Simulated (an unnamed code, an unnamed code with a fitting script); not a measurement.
Planning a run of the unnamed code on GaP (P6_3mc). The input:

```yaml
crystal:
  lattice:
    - [3.832940187, 0.0, 0.0]
    - [-1.9164700935, 3.3194235731, 0.0]
    - [0.0, 0.0, 6.3189693196]
  atoms:
    - { symbol: Ga, position: [0.6666666667, 0.3333333333, 0.5001187731] }
    - { symbol: Ga, position: [0.3333333333, 0.6666666667, 0.0001187731] }
    - { symbol: P, position: [0.6666666667, 0.3333333333, 0.8738812269] }
    - { symbol: P, position: [0.3333333333, 0.6666666667, 0.3738812269] }
kpoints:
  mp_grid: { grid: [5, 5, 3] }
hamiltonian:
  xc: lda
  pseudopotentials: { kind: paw, source: dft, frozen_core: stored }
scf:
  occupations: { method: fixed }
  lower_state_search: "off"
  convergence: { dr2_threshold: 1.0e-09 }
output:
  embedding: [{ level: hf }]
basis:
  ecutwfc: 1000
```

```sh
dft run input.yaml --threads 8 --pin off --max-ram 18432MiB --backend cpu --events-out ev --progress --plain --runs-dir out
```

Estimate wall time and host memory on 8 threads of Arm Neoverse V2, shared host.

It took 89 s; on shared hardware allow 44 s to 3 min. Peak host memory was 0.87 GiB.

[Paths, hosts, dates, memory and timing lines, banners, echoed tables and standing remarks are left out of the program output.]

[Logs are printed without paths, hosts, clocks, repeated set-up lines and the standing remarks that a program may print on its own settings, such as how far it seeks lower states.]

[Runs of the session that timed out or met a known fault of the program may be left out.]

[Hosts, paths, dates, database ids (printed as entryN), source tags and the programs' standing remarks are cut or masked in the printed files.]
